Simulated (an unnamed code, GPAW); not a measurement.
# A 5-layer slab of Mo(111): converging a work function, part 3 of 3

How do cutoff, mesh, smearing and the dipole layer change the work function of a 5-layer slab of Mo(111)?

GPAW 26.7.0 and the unnamed code; unnamed-code plane waves; slab in vacuum with a dipole correction, relaxation (the session's first sound run).

So far, upper work function (eV): 3.74 in steps 2, 3 and 6.

### 9. K mesh 12×12: kpts = [12, 12]

Level of this step: GPAW, PAW setups; slab in vacuum (GPAW).

The mesh in the plane samples the bands: a metal's Fermi level needs it dense, and band edges must lie on it.

run.py

```python
import json
import numpy as np
from ase import Atoms
from gpaw import GPAW, PW

slab = Atoms(
    ['Mo', 'Mo', 'Mo', 'Mo', 'Mo'],
    positions=[
        [4.45477, 2.57196, 8.00000],
        [0.00000, 0.00000, 8.90933],
        [2.22739, 1.28598, 9.67459],
        [4.45477, 2.57196, 10.47064],
        [-0.00000, -0.00000, 11.27911]],
    cell=[[4.45477, 0.0, 0.0], [2.22739, 3.85795, 0.0], [0.0, 0.0, 19.63731]],
    pbc=[True, True, False])

slab.calc = GPAW(mode=PW(400), xc='PBE', kpts={'size': (12, 12, 1), 'gamma': True},
                 occupations={'name': 'fermi-dirac', 'width': 0.1}, nbands='160%',
                 convergence={'density': 1e-05}, maxiter=200,
                 poissonsolver={'dipolelayer': 'xy'},
                 symmetry={'tolerance': 1e-3}, txt='slab.txt')
result = {}
energy = slab.get_potential_energy()
fermi = slab.calc.get_fermi_level()
v = slab.calc.get_electrostatic_potential().mean((0, 1)) - fermi
n = slab.calc.get_pseudo_density().mean((0, 1))
L = slab.cell[2, 2]
z = np.arange(len(v)) * L / len(v)
low, high = slab.positions[:, 2].min(), slab.positions[:, 2].max()
below, above = np.interp([low - 5.8, high + 5.8], z, v)
slopes = [np.interp(x, z, np.gradient(v, z)) for x in (low - 5.8, high + 5.8)]
eps = np.array([[slab.calc.get_eigenvalues(k, s) for k in range(len(slab.calc.get_ibz_k_points()))]
                for s in range(slab.calc.get_number_of_spins())]) - fermi
top, bottom = eps[eps < 0].max(), eps[eps > 0].min()
dipole = slab.get_dipole_moment()[2]
print(f'energy {energy:.4f} eV, Fermi level {fermi:.4f} eV, dipole {dipole:.5f} e A')
print(f'potential 5.8 A off the faces, from the Fermi level: lower {below:.4f} eV, upper {above:.4f} eV')
print(f'slope of the potential there: lower {slopes[0]:.5f}, upper {slopes[1]:.5f} eV/A')
print(f'nearest levels on the mesh: {top:.4f} and {bottom:.4f} eV')
print('magnetic moment', round(slab.get_magnetic_moment(), 3))
result.update(energy=energy, fermi=fermi, dipole=dipole, below=below, above=above, slopes=slopes, edges=[top, bottom],
              z=z.tolist(), v=v.tolist(), n=n.tolist(), positions=slab.positions.tolist(),
              forces=slab.get_forces(apply_constraint=False).tolist(), moments=slab.get_magnetic_moments().tolist())
json.dump(result, open('result.json', 'w'))
```

On the command line:

```sh
> OMP_NUM_THREADS=1 OPENBLAS_NUM_THREADS=1 python run.py
```

Log:

```text
energy -49.6005 eV, Fermi level 0.3723 eV, dipole -0.01045 e A
potential 5.8 A off the faces, from the Fermi level: lower 3.6269 eV, upper 3.7373 eV
slope of the potential there: lower -0.00015, upper 0.00009 eV/A
nearest levels on the mesh: -0.0729 and 0.0388 eV
magnetic moment 0.0
```

This step gave:

| Property | Result |
| --- | --- |
| dipole along the normal | -0.01045 e·Å |
| levels nearest the Fermi level on the mesh | -0.07293, 0.03881 eV from the Fermi level |
| upper work function | 3.737 eV |
| lower work function | 3.627 eV |

Table of electrostatic potential energy of an electron (without an applied field's), less the Fermi level, planar mean by z:

```
z (Å)  electrostatic potential energy of an electron (without an applied field's), less the Fermi level, planar mean (eV)
  0.0                                                                                                                3.68
  0.5                                                                                                                3.63
  1.0                                                                                                                3.63
  1.5                                                                                                                3.63
  2.0                                                                                                                3.63
  2.5                                                                                                                3.63
  3.0                                                                                                                3.63
  3.5                                                                                                                3.63
  4.0                                                                                                                3.62
  4.5                                                                                                                3.62
  5.0                                                                                                                3.60
  5.5                                                                                                                3.54
  6.0                                                                                                                3.37
  6.5                                                                                                                2.83
  7.0                                                                                                                1.17
  7.5                                                                                                               -4.12
  8.0                                                                                                               -11.7
  8.5                                                                                                               -12.7
  9.0                                                                                                               -15.6
  9.5                                                                                                               -16.3
 10.0                                                                                                               -15.7
 10.5                                                                                                               -15.8
 11.0                                                                                                               -14.0
 11.5                                                                                                               -9.47
 12.0                                                                                                               -1.15
 12.5                                                                                                                2.22
 13.0                                                                                                                3.25
 13.5                                                                                                                3.58
 14.0                                                                                                                3.69
 14.5                                                                                                                3.72
 15.0                                                                                                                3.73
 15.5                                                                                                                3.74
 16.0                                                                                                                3.74
 16.5                                                                                                                3.74
 17.0                                                                                                                3.74
 17.5                                                                                                                3.74
 18.0                                                                                                                3.74
 18.5                                                                                                                3.74
 19.0                                                                                                                3.74
 19.5                                                                                                                3.70
```

The upper face's work function is 3.737 eV, against 3.737 eV in the first plane-wave PBE run at this geometry.

### 10. Scheme Fermi-Dirac, smearing 0.01

Smearing changes the occupations near the Fermi level, and with them the level itself. Smearing helps the SCF of a metal converge, but it blurs occupations at band edges near the Fermi level.

Changes to run.py since step 9:

```diff
@@ -16,4 +16,4 @@
 
-slab.calc = GPAW(mode=PW(400), xc='PBE', kpts={'size': (12, 12, 1), 'gamma': True},
-                 occupations={'name': 'fermi-dirac', 'width': 0.1}, nbands='160%',
+slab.calc = GPAW(mode=PW(400), xc='PBE', kpts={'size': (8, 8, 1), 'gamma': True},
+                 occupations={'name': 'fermi-dirac', 'width': 0.01}, nbands='160%',
                  convergence={'density': 1e-05}, maxiter=200,
```

Log:

```text
energy -49.6201 eV, Fermi level 0.3194 eV, dipole -0.00885 e A
potential 5.8 A off the faces, from the Fermi level: lower 3.6867 eV, upper 3.7802 eV
slope of the potential there: lower -0.00014, upper 0.00010 eV/A
nearest levels on the mesh: -0.0704 and 0.0573 eV
magnetic moment 0.0
```

This step gave:

| Quantity | Value |
| --- | --- |
| dipole along the normal | -0.008855 e·Å |
| levels nearest the Fermi level on the mesh | -0.07035, 0.05728 eV from the Fermi level |
| upper work function | 3.780 eV |
| lower work function | 3.687 eV |

Table of electrostatic potential energy of an electron (without an applied field's), less the Fermi level, planar mean by z:

z (Å), electrostatic potential energy of an electron (without an applied field's), less the Fermi level, planar mean (eV) and a bar from the least value:
```
        0        3.7 ##############################
        1        3.7 ##############################
        2        3.7 ##############################
        3        3.7 ##############################
        4        3.7 ##############################
        5        3.7 ##############################
        6        3.4 #############################
        7        1.2 ##########################
        8      -11.6 ######
        9      -15.6 
       10      -15.6 
       11      -13.9 ###
       12       -1.1 ######################
       13        3.3 #############################
       14        3.7 ##############################
       15        3.8 ##############################
       16        3.8 ##############################
       17        3.8 ##############################
       18        3.8 ##############################
       19        3.8 ##############################
```

The upper face's work function is 3.780 eV, against 3.737 eV in the first plane-wave PBE run at this geometry.

### 11. Result by level

The series side by side:

```
no.                                run  upper work function (eV)  lower work function (eV)
  1                                 pw                     3.737                     3.626
  2                         cutoff 700                     3.736                     3.625
  3                       k mesh 12×12                     3.737                     3.627
  4  scheme Fermi-Dirac, smearing 0.01                     3.780                     3.687
```

### 12. Without the dipole layer

The dipole layer is taken out and the cell repeats along the normal.

Changes to run.py since step 10:

```diff
@@ -14,8 +14,7 @@
     cell=[[4.45477, 0.0, 0.0], [2.22739, 3.85795, 0.0], [0.0, 0.0, 19.63731]],
-    pbc=[True, True, False])
+    pbc=[True, True, True])
 
 slab.calc = GPAW(mode=PW(400), xc='PBE', kpts={'size': (8, 8, 1), 'gamma': True},
-                 occupations={'name': 'fermi-dirac', 'width': 0.01}, nbands='160%',
+                 occupations={'name': 'fermi-dirac', 'width': 0.1}, nbands='160%',
                  convergence={'density': 1e-05}, maxiter=200,
-                 poissonsolver={'dipolelayer': 'xy'},
                  symmetry={'tolerance': 1e-3}, txt='slab.txt')
```

Log:

```text
energy -49.6041 eV, Fermi level 0.3731 eV, dipole -0.01595 e A
potential 5.8 A off the faces, from the Fermi level: lower 3.6606 eV, upper 3.7013 eV
slope of the potential there: lower -0.00873, upper -0.00840 eV/A
nearest levels on the mesh: -0.1193 and 0.0082 eV
magnetic moment 0.0
```

The run finished with changed settings (dipole = false and pbc_z = true); it serves as a test.

The two runs compared:

```
                     quantity   this run  sound run  difference
dipole along the normal (e·Å)  -0.015949  -0.010490    -0.00546
     upper work function (eV)     3.7013     3.7366     -0.0353
     lower work function (eV)     3.6606     3.6258      0.0348
```

One result that differs is the lower work function, 3.66 eV against 3.63 eV.

### 13. Side by side

Results are gathered.

This step: comparison of work functions, dipole (GPAW 26.7.0).

Ladder, by row:

```
   step  code  work function, upper (eV)  work function, lower (eV)  dipole (e Å)
     pw  GPAW                      3.737                      3.626      -0.01049
ecut200  GPAW                      3.749                      3.641       -0.0104
ecut300  GPAW                       3.74                      3.629      -0.01051
ecut700  GPAW                      3.736                      3.625      -0.01049
     k3  GPAW                      3.722                      3.661     -0.005825
     k5  GPAW                       3.73                      3.613      -0.01108
    k12  GPAW                      3.737                      3.627      -0.01045
  smear  GPAW                       3.78                      3.687     -0.008855
  nodip  GPAW                      3.701                      3.661      -0.01595
```

### 14. Outcome

```yaml
work_function_upper_and_lower_face: 3.737 and 3.626 eV
dipole_along_the_normal: -0.0105 e Å
```

What this shows: With plane waves and PBE the work function is 3.74 eV on the upper face and 3.63 eV on the lower. The two faces differ by 0.11 eV, the step that the slab's dipole makes (e p/(ε0 A) gives 0.11 eV), so the dipole layer is needed. The lowest atoms were held at bulk positions, which alone makes the faces unlike. The measured value for this face is 4.52 eV (as compiled in "Anisotropic work function of elemental crystals", 2019, arxiv:1902.07811); the relaxed upper face lies 0.78 eV under it with PBE. Measured work functions scatter by a tenth of an eV or more between methods. The other smearing (Fermi-Dirac of 0.01 eV in place of Fermi-Dirac of 0.1) moves the two faces by 0.044 and 0.061 eV on the same mesh; a mesh is converged only for its smearing. Over the sound runs of the table the upper face's work function spans 3.736 (ecut700) to 3.780 eV (smear). The slab is only 3.3 Å thick between its outer nuclei, so the values belong to this film more than to the surface of the bulk metal. The in-plane lattice was kept as typed, which isn't the functional's own and leaves some strain; spin-orbit coupling and temperature are left out.

[Logs are printed without paths, hosts, clocks, repeated set-up lines and the standing remarks that a program may print on its own settings, such as how far it seeks lower states.]

[Hosts, paths, dates, database ids (printed as entryN), source tags and the programs' standing remarks are cut or masked in the printed files.]
